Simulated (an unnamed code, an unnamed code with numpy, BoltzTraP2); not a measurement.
# RbH: Seebeck coefficient, 600 K against p-type doping, fitted and tested on a withheld row

The database entry behind the starting cell differs from later determinations by our own check (0.1 to 0.3 % short, probably kX units), so it need not match the best structure at ambient conditions.

System: RbH, 1 Rb and 1 H in the cell, space group Fm-3m. Cell as run: a = 4.092, b = 4.092, c = 4.092 Å, angles 60.0, 60.0, 60.0°, 2 atoms. From the study “RbH: band edges, effective masses and transport”.

Method: DFT LDA, scalar-relativistic, plane waves, PAW (unnamed code). Settings shared by all rows: cutoff 420 eV. Semilocal functionals usually give gaps that are too small, and light masses that are too light along with them. Spin–orbit coupling is left out, which can shift and split bands of the heavier elements.

Boltzmann transport in rigid bands with a constant relaxation time, without phonon drag. Mean of the diagonal.

The table, with one value held back:

```csv
p-type doping (cm⁻³),"Seebeck coefficient, 600 K (μV/K)"
1.000e17,893.4
1.000e18,695.0
3.000e18,600.5
1.000e19,?
3.000e19,403.1
1.000e20,301.9
3.000e20,214.2
1.000e21,131.4
```

**Question.** Choose a law, fit it, and give the withheld Seebeck coefficient, 600 K (p-type doping = 1.000e19 cm⁻³).

**Law.** For a non-degenerate semiconductor the Seebeck coefficient moves by (k/e) ln 10 = 198 μV/K for each decade of carriers, a straight line in log10 n. Only rows with |S| over 200 μV/K (a picked bound, near the onset of degeneracy) and past any maximum of |S| are used. In symbols, S = c0 + c1 log10 n, with Seebeck coefficient, 600 K in μV/K.

**Fit.** Least squares on 6 rows: the means are 18.9052 for log10 n and 518.017 for the value; the sums about the means are Sxx = 8.62863 and Sxy = -1690.56. So c1 = Sxy/Sxx = -195.924 and c0 = 518.017 − c1 × 18.9052 = 4222.

| p-type doping (cm⁻³) | log10 n | computed | fit | computed − fit |
| --- | --- | --- | --- | --- |
| 1.000e17 | 17 | 893.4 | 891.29 | 2.11 |
| 1.000e18 | 18 | 695.0 | 695.37 | -0.37 |
| 3.000e18 | 18.477 | 600.5 | 601.91 | -1.41 |
| 3.000e19 | 19.477 | 403.1 | 405.99 | -2.89 |
| 1.000e20 | 20 | 301.9 | 303.52 | -1.62 |
| 3.000e20 | 20.477 | 214.2 | 210.06 | 4.14 |

The slope is -196 μV/K a decade, 99 % of the non-degenerate 198.

**Prediction.** At p-type doping = 1.000e19 cm⁻³, log10 n = 19, so the law predicts 499.44 μV/K. The computed value is 497.0 μV/K, 2.44 below the prediction (0.5 % of it). The row lies between fitted rows, so this is an interpolation. The miss is about equal to the rms residual of the fit, 2.40.

Wall times in the study that this comes from, which may hold more runs than are used here (unnamed code, LDA, RbH, 2 atoms, cutoff 420 eV), all on 2 threads of Arm Neoverse V2, shared host:

| run | k-mesh | dense mesh | runs | wall time |
| --- | --- | --- | --- | --- |
| SCF | 6×6×6 | – | 1 | 0.84 s |
| cell relaxation | 8×8×8 | – | 3 | 1.8 to 2.5 s each |
| SCF, dense-mesh levels and bands, from a saved state | 8×8×8 | 20×20×20 | 1 | 2.9 s |
| SCF and states at listed k-points, from a saved state | 8×8×8 | – | 1 | 1.4 s |

[Launcher and loader lines and one remark on files are left out of these logs.]

[Logs are printed without paths, hosts, clocks, repeated set-up lines and the standing remarks that a program may print on its own settings, such as how far it seeks lower states.]

[Hosts, paths, dates, database ids (printed as entryN), source tags and the programs' standing remarks are cut or masked in the printed files.]
